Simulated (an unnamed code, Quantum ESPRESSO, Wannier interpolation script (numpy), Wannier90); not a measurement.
# Do two codes agree on the Hall response of ZrTi?, part 2 of 2

Aim: run one cell of ZrTi through two programs and see how far the Hall conductivities agree.

unnamed code, and Quantum ESPRESSO with Wannier90; PBE, plane waves, spinors with spin–orbit coupling; Wannier interpolation.

So far, spin Hall conductivity: step 4 (sums over the zone) -177.

### Step 8. Wannier90

Level of this step: PBE plane-wave DFT on spinors with spin-orbit coupling, PseudoDojo norm-conserving fully relativistic potentials; Wannier functions (Wannier90).

The subspace is chosen for smoothness across the zone with the frozen states kept; with no localisation steps the functions are the projections of the trial orbitals on that subspace.

w.win

```
num_wann = 36
num_bands = 74
exclude_bands = 1-16
dis_win_max = 49.22
dis_froz_max = 16.62
dis_num_iter = 100
dis_conv_tol = 1e-7
dis_mix_ratio = 0.8
num_iter = 0
conv_tol = 1e-6
conv_window = 4
num_print_cycles = 50
guiding_centres = true
spinors = true
spn_formatted = true
write_u_matrices = true
begin projections
f=0.000000,0.000000,0.000000:s;p;d
f=0.333333,0.666667,0.500000:s;p;d
end projections
begin unit_cell_cart
ang
 3.10899419 0.00000000 0.00000000
 -1.55449709 2.69246795 0.00000000
 0.00000000 0.00000000 4.92046700
end unit_cell_cart
begin atoms_frac
Zr 0.00000000 0.00000000 0.00000000
Ti 0.33333333 0.66666667 0.50000000
end atoms_frac
mp_grid = 5 5 3
begin kpoints
 0.0000000000 0.0000000000 0.0000000000
 0.0000000000 0.0000000000 0.3333333333
 0.0000000000 0.0000000000 0.6666666667
 ... (the rest of the uniform mesh)
end kpoints
```

Run with:

```sh
$ OMP_NUM_THREADS=1 mpirun -n 4 wannier90.x w > wannier90.out
```

The program printed:

```text
[excerpt: banners, tables of k-points and intermediate centres left out]
                                    SYSTEM
                                    ------
                              Lattice Vectors (Ang)
                    a_1     3.108994   0.000000   0.000000
                    a_2    -1.554497   2.692468   0.000000
                    a_3     0.000000   0.000000   4.920467
                   Unit Cell Volume:      41.18858  (Ang^3)
                        Reciprocal-Space Vectors (Ang^-1)
                    b_1     2.020970   1.166808  -0.000000
[...]
|    Tag                                                Ncalls|
 |---------------------------------------------------------------------------|
 |kmesh: get                                        :         1|
 |overlap: read                                     :         1|
 |dis: main                                         :         1|
 |wann: main                                        :         1|
 |plot: main                                        :         1|
 *---------------------------------------------------------------------------*
 All done: wannier90 exiting
```

Hardware: 4 MPI ranks of Arm Neoverse V1, shared host.

Wannier90's subspace iteration was stopped at its cap, which is common practice; the check of the interpolation is the first test of the model.

This step gave:

```yaml
gauge_invariant_spread: 35.21 Å²
diagonal_spread: 0.05316 Å²
off_diagonal_spread: 24.78 Å²
total_spread: 60.05 Å²
```

Interpolated by postw90 (geninterp) along a path through the zone, the model misses the run's bands near the Fermi energy by 17 meV r.m.s. (105 meV at most).

### Step 9. Sums over the zone

The same sums are made on Wannier90's model.

A script takes Wannier90's subspace and gauge as they are, with no iterations of its own, and reads the exact spin matrices. Pairs of states closer than 0.02 eV are damped in the spin and orbital sums (the key broadening serves the optics alone). Meshes are rounded to multiples of the Wannier mesh, and the results are averaged over the point group, which imposes its zeros and equalities. 

berry.in

```
seed = w
model = wannier90
reduce_mesh = true
fermi_energy = 13.61555
temperature = 300
threads = 4
electrons = 8
meshes = 30 30 18  60 60 36  90 90 54
outer_window = 7.56 49.22
frozen_window = 7.56 16.62
broadening = 0.05
plane = -0.5 -0.5 -0.0  1 0 0  0 1 0
plane_points = 61
node_window = 0.2
node_mesh = 14
filled_bands = 8
```

Run with:

```sh
$ python berry.py berry.in
```

The program printed:

```text
Wannier interpolation of Berry-phase quantities

 bands 74, functions 36, k-points 75 (5 5 3), neighbours 8
 states in the outer window: 68 to 72; frozen: 14 to 20
 subspace: Omega_I = 35.2142 A^2 [...]; least singular value of the projections 3.51e-02; [...]; share on the trial orbitals 0.9738
 total spread 60.0492 A^2
   n      centre (A)                     spread (A^2)
   1    0.0000    0.0000    0.0000     2.5659
   2    0.0000    0.0000    0.0000     2.5659
   3    0.0000    0.0000    0.0000     2.7892
   4    0.0000    0.0000    0.0000     2.7892
   5    0.0000   -0.0290    0.0000     2.7704
   6    0.0000   -0.0290    0.0000     2.7704
[...]
sums are averaged over 24 operations of the point group (12 with time reversal)
 Fermi level of the model for 8 electrons at 300 K: 13.5944 eV (-21 meV from the typed one)
 model ready after 7 s

 anomalous Hall conductivity at the Fermi level (S/cm)
   mesh            T = 0: yz          zx          xy    |  T: yz          zx          xy       seconds   points summed
   30   30   18          0.0         0.0         0.0  |         0.0         0.0         0.0      12.5     16200
   60   60   36          0.0         0.0         0.0  |         0.0         0.0         0.0       7.7      9975
   90   90   54          0.0         0.0         0.0  |         0.0         0.0         0.0      20.3     27750
 mesh 30 30 18: spin Hall z:xy x:yz y:zx    -196.9     -30.8      23.5; orbital    2846.5    5200.1    4209.8; Nernst   0.000   0.000   0.000
 mesh 60 60 36: spin Hall z:xy x:yz y:zx    -201.2     -27.7      23.4; orbital    2846.5    5201.8    4208.8; Nernst   0.000   0.000   0.000
 mesh 90 90 54: spin Hall z:xy x:yz y:zx    -199.9     -30.2      24.1; orbital    2846.1    5201.6    4208.8; Nernst   0.000   0.000   0.000
 largest part removed by the averaging on the shifted mesh 30 30 18 (noise of model and mesh): ahc 12, shc 6, ohc 4

 at the Fermi level, T = 300 K: states below 8.000, density of states 1.984 /eV a cell
[...]
plasma energies xx yy zz (eV):    3.714    3.714    3.322
[...]
spin Hall conductivity ((hbar/e) S/cm); rows current, columns field
   x         0.0        0.0        0.0
             0.0        0.0      -30.2
             0.0      -24.1        0.0
   y         0.0        0.0       30.2
             0.0        0.0        0.0
            24.1        0.0        0.0
   z         0.0     -199.9        0.0
           199.9        0.0        0.0
             0.0        0.0        0.0
 orbital (atom-centred) Hall conductivity ((hbar/e) S/cm); rows current, columns field
   x         0.0        0.0        0.0
             0.0        0.0     5201.6
             0.0    -4208.8        0.0
   y         0.0        0.0    -5201.6
             0.0        0.0        0.0
          4208.8        0.0        0.0
   z         0.0     2846.1        0.0
         -2846.1        0.0        0.0
             0.0        0.0        0.0
[...]
curvature map on 61 x 61 points: largest |Omega| x y z (A^2)        0.0        0.0        9.6

 touching points of neighbouring bands within 0.2 eV: 40 found (9 s; the search isn't exhaustive)
    k (fractional)              lower band  E-EF (eV)  Chern number
   0.0005  -0.0006  -0.4995        7       0.045 line or unresolved
   0.0004  -0.0004  -0.4859        5      -0.062 line or unresolved
   0.1478   0.0000  -0.3985        7      -0.025 line or unresolved
   0.0000   0.1478  -0.3985        7      -0.025 line or unresolved
   0.0000  -0.1400   0.3812        7       0.051 line or unresolved
  -0.1382   0.0000   0.3774        7       0.069 line or unresolved
  -0.1483   0.1483  -0.3996        7      -0.030 line or unresolved
   0.1483  -0.1483  -0.3996        7      -0.030 line or unresolved
   0.0000  -0.1265  -0.3549        7       0.170 line or unresolved
  -0.1265   0.0000  -0.3549        7       0.170 line or unresolved
   0.0000   0.1403  -0.1024        7       0.084 line or unresolved
   0.1410   0.0000  -0.1023        7       0.080 line or unresolved
   0.1819   0.0000   0.0705        7      -0.174 line or unresolved
   0.0000   0.1824   0.0695        7      -0.177 line or unresolved
   0.1583   0.1583  -0.4814        9       0.141 line or unresolved
   0.4589   0.2286   0.5000       11       0.105 line or unresolved
   0.2286   0.4589   0.5000       11       0.105 line or unresolved
  -0.3167   0.1583   0.4814        9       0.141 line or unresolved
   0.1583  -0.3167   0.4814        9       0.141 line or unresolved
  -0.3220  -0.3220   0.2567       11       0.119 line or unresolved
  -0.2619  -0.4792   0.5000       11       0.080 line or unresolved
  -0.4792  -0.2619   0.5000       11       0.080 line or unresolved
   0.3220   0.3220  -0.2567       11       0.119 line or unresolved
   0.2331   0.3013  -0.5000       11       0.098 line or unresolved
   0.3013   0.2331   0.5000       11       0.098 line or unresolved
  -0.3333  -0.3333   0.2573       11       0.112 line or unresolved
   0.1953  -0.0992  -0.0209        6      -0.143 line or unresolved
  -0.0992   0.1953  -0.0209        6      -0.143 line or unresolved
  -0.3333  -0.3333  -0.2790       10       0.075 line or unresolved
  -0.3951  -0.2147   0.5000       11       0.125 line or unresolved
  -0.2147  -0.3951   0.5000       11       0.125 line or unresolved
   0.1951  -0.0937   0.0210        6      -0.142 line or unresolved
  -0.0937   0.1951   0.0210        6      -0.142 line or unresolved
  -0.3333  -0.3333   0.2790       10       0.075 line or unresolved
   0.3220   0.3561  -0.2567       11       0.119 line or unresolved
   0.3561   0.3220  -0.2567       11       0.119 line or unresolved
  -0.3561  -0.3220  -0.2567       11       0.119 line or unresolved
  -0.3220  -0.3561  -0.2567       11       0.119 line or unresolved
   0.3220   0.3561   0.2567       11       0.119 line or unresolved
   0.3561   0.3220   0.2567       11       0.119 line or unresolved

 hybrid Wannier centres of the lowest 8 bands of the model
   normal  place   least direct gap (eV)   Z2
   b1      0.0          0.008      not separated
   b1      0.5          0.080                  0
   b2      0.0          0.008      not separated
   b2      0.5          0.080                  0
   b3      0.0          0.019                  1
   b3      0.5          0.255                  0

 done after 75 s
```

Run time: 76 s. Hardware: 4 threads; peak memory 0.42 GiB; 3.5 min of CPU time.

Counting electrons on the dense mesh moves the Fermi energy by -21 meV from the typed one; the mesh and smearing of the self-consistent run and the miss of the model all enter. All sums of the script use the moved value.

The model follows the run's bands within 1.5 eV of the Fermi energy to 17 meV r.m.s. and 105 meV at worst, inside the 50 and 400 meV that were set as limits.

On the meshes from coarse to fine the spin Hall component z:xy at 300 K reads -197, -201 and -200 (hbar/e) S/cm. The last step changes it by under 1 %, so at the Fermi energy the sum has settled for this model.

### Step 10. The two chains compared

Potentials: PAW in the unnamed code, norm-conserving in Quantum ESPRESSO. Cutoffs 420 and 966 eV, self-consistent meshes 8×8×4 and 8×8×4, smearing 0.05 and 0.05 eV.

```tsv
quantity	unnamed code	Quantum ESPRESSO
spin Hall conductivity ((hbar/e) S/cm)	-177	-200
miss along the path near the Fermi energy, r.m.s. (eV)	0.02111	0.0171
```

The runs together, line x:yz. Table of spin Hall conductivity, x:yz by shift of the Fermi energy, zero at the neutral filling; values in (hbar/e) S/cm:

```tsv
shift of the Fermi energy (eV)	unnamed code	Quantum ESPRESSO
-1.50	159	156
-1.35	148	133
-1.20	75.5	57.9
-1.05	102	72.3
-0.95	81.4	88.8
-0.80	46.6	62.1
-0.65	-42.3	-64.2
-0.50	-33.7	-10.7
-0.35	79.5	67.4
-0.20	-28.7	-9.1
-0.05	7.2	-28.8
0.00	8.7	-30.2
0.05	10.1	-22.3
0.20	-253	-263
0.35	-465	-480
0.50	-501	-522
0.65	-776	-784
0.80	-830	-794
0.95	-303	-229
1.05	-199	-188
1.20	-308	-344
1.35	-330	-370
1.50	-134	-172
```

### Step 11. By hand

The volume an atom is 20.59 Å³, and its cube root, d = 2.74 Å, serves as a length scale. One conductance quantum over that length gives (e²/h)/d = 3.874×10⁻⁵ S / 2.74×10⁻⁸ cm = 1414 S/cm. The computed -200 (ħ/e) × S/cm is -0.14 of that. For a sample with a resistivity of 50 μΩ cm (σ = 2×10⁴ S/cm, a value assumed for the example) the spin Hall angle, θ = (2e/ħ) σ_s/σ, would be 2 × -200/20000 = -2 %; authors who leave out the factor 2 quote half of that.

### Step 12. Summary of results

| Item | Value |
| --- | --- |
| spin Hall conductivity, the unnamed code | -177 (hbar/e) S/cm |
| spin Hall conductivity, Quantum ESPRESSO | -200 (hbar/e) S/cm |

**Reading.** The spin Hall conductivities, -177 and -200, differ by 12 % of the larger. Along the transition series the intrinsic spin Hall conductivity tends to be negative up to about seven s and d electrons an atom and positive beyond, following the sign of L·S. This crystal has 4, and its sign follows the trend. Over the scan the two curves (x:yz) lie furthest apart at a shift of 0.95 eV (-303 against -229), which is 8.1 % of the larger curve's peak. Both models are summed by one script on like meshes, so this tests the states and the Wannier functions, not the sum. The spin operators differ too: projected for the unnamed code, exact for Quantum ESPRESSO. The orbital Hall values in the logs, 2553 and 2846, rest on different operators (the key l_leaves_out is set in one alone) and can't be compared. Only the intrinsic part is computed; wherever there are carriers, scattering adds side-jump and skew parts of either sign. The cell comes from a database of computed structures and need not be a phase that has been made.

[Logs and program files are shortened in this print: banners, set-up blocks, solver, clock and traceback lines can be left out without a mark of their own.]

[Logs are printed without paths, hosts, clocks, repeated set-up lines and the standing remarks that a program may print on its own settings, such as how far it seeks lower states.]

[Hosts, paths, dates, database ids (printed as entryN), source tags and the programs' standing remarks are cut or masked in the printed files.]

[Where a cell is said to come from a database of computed structures, the database is the Materials Project.]

[Lattice constants of own cells that a recipe calls measured were typed without a cited source.]

[This study's Quantum ESPRESSO runs used version 7.5.]
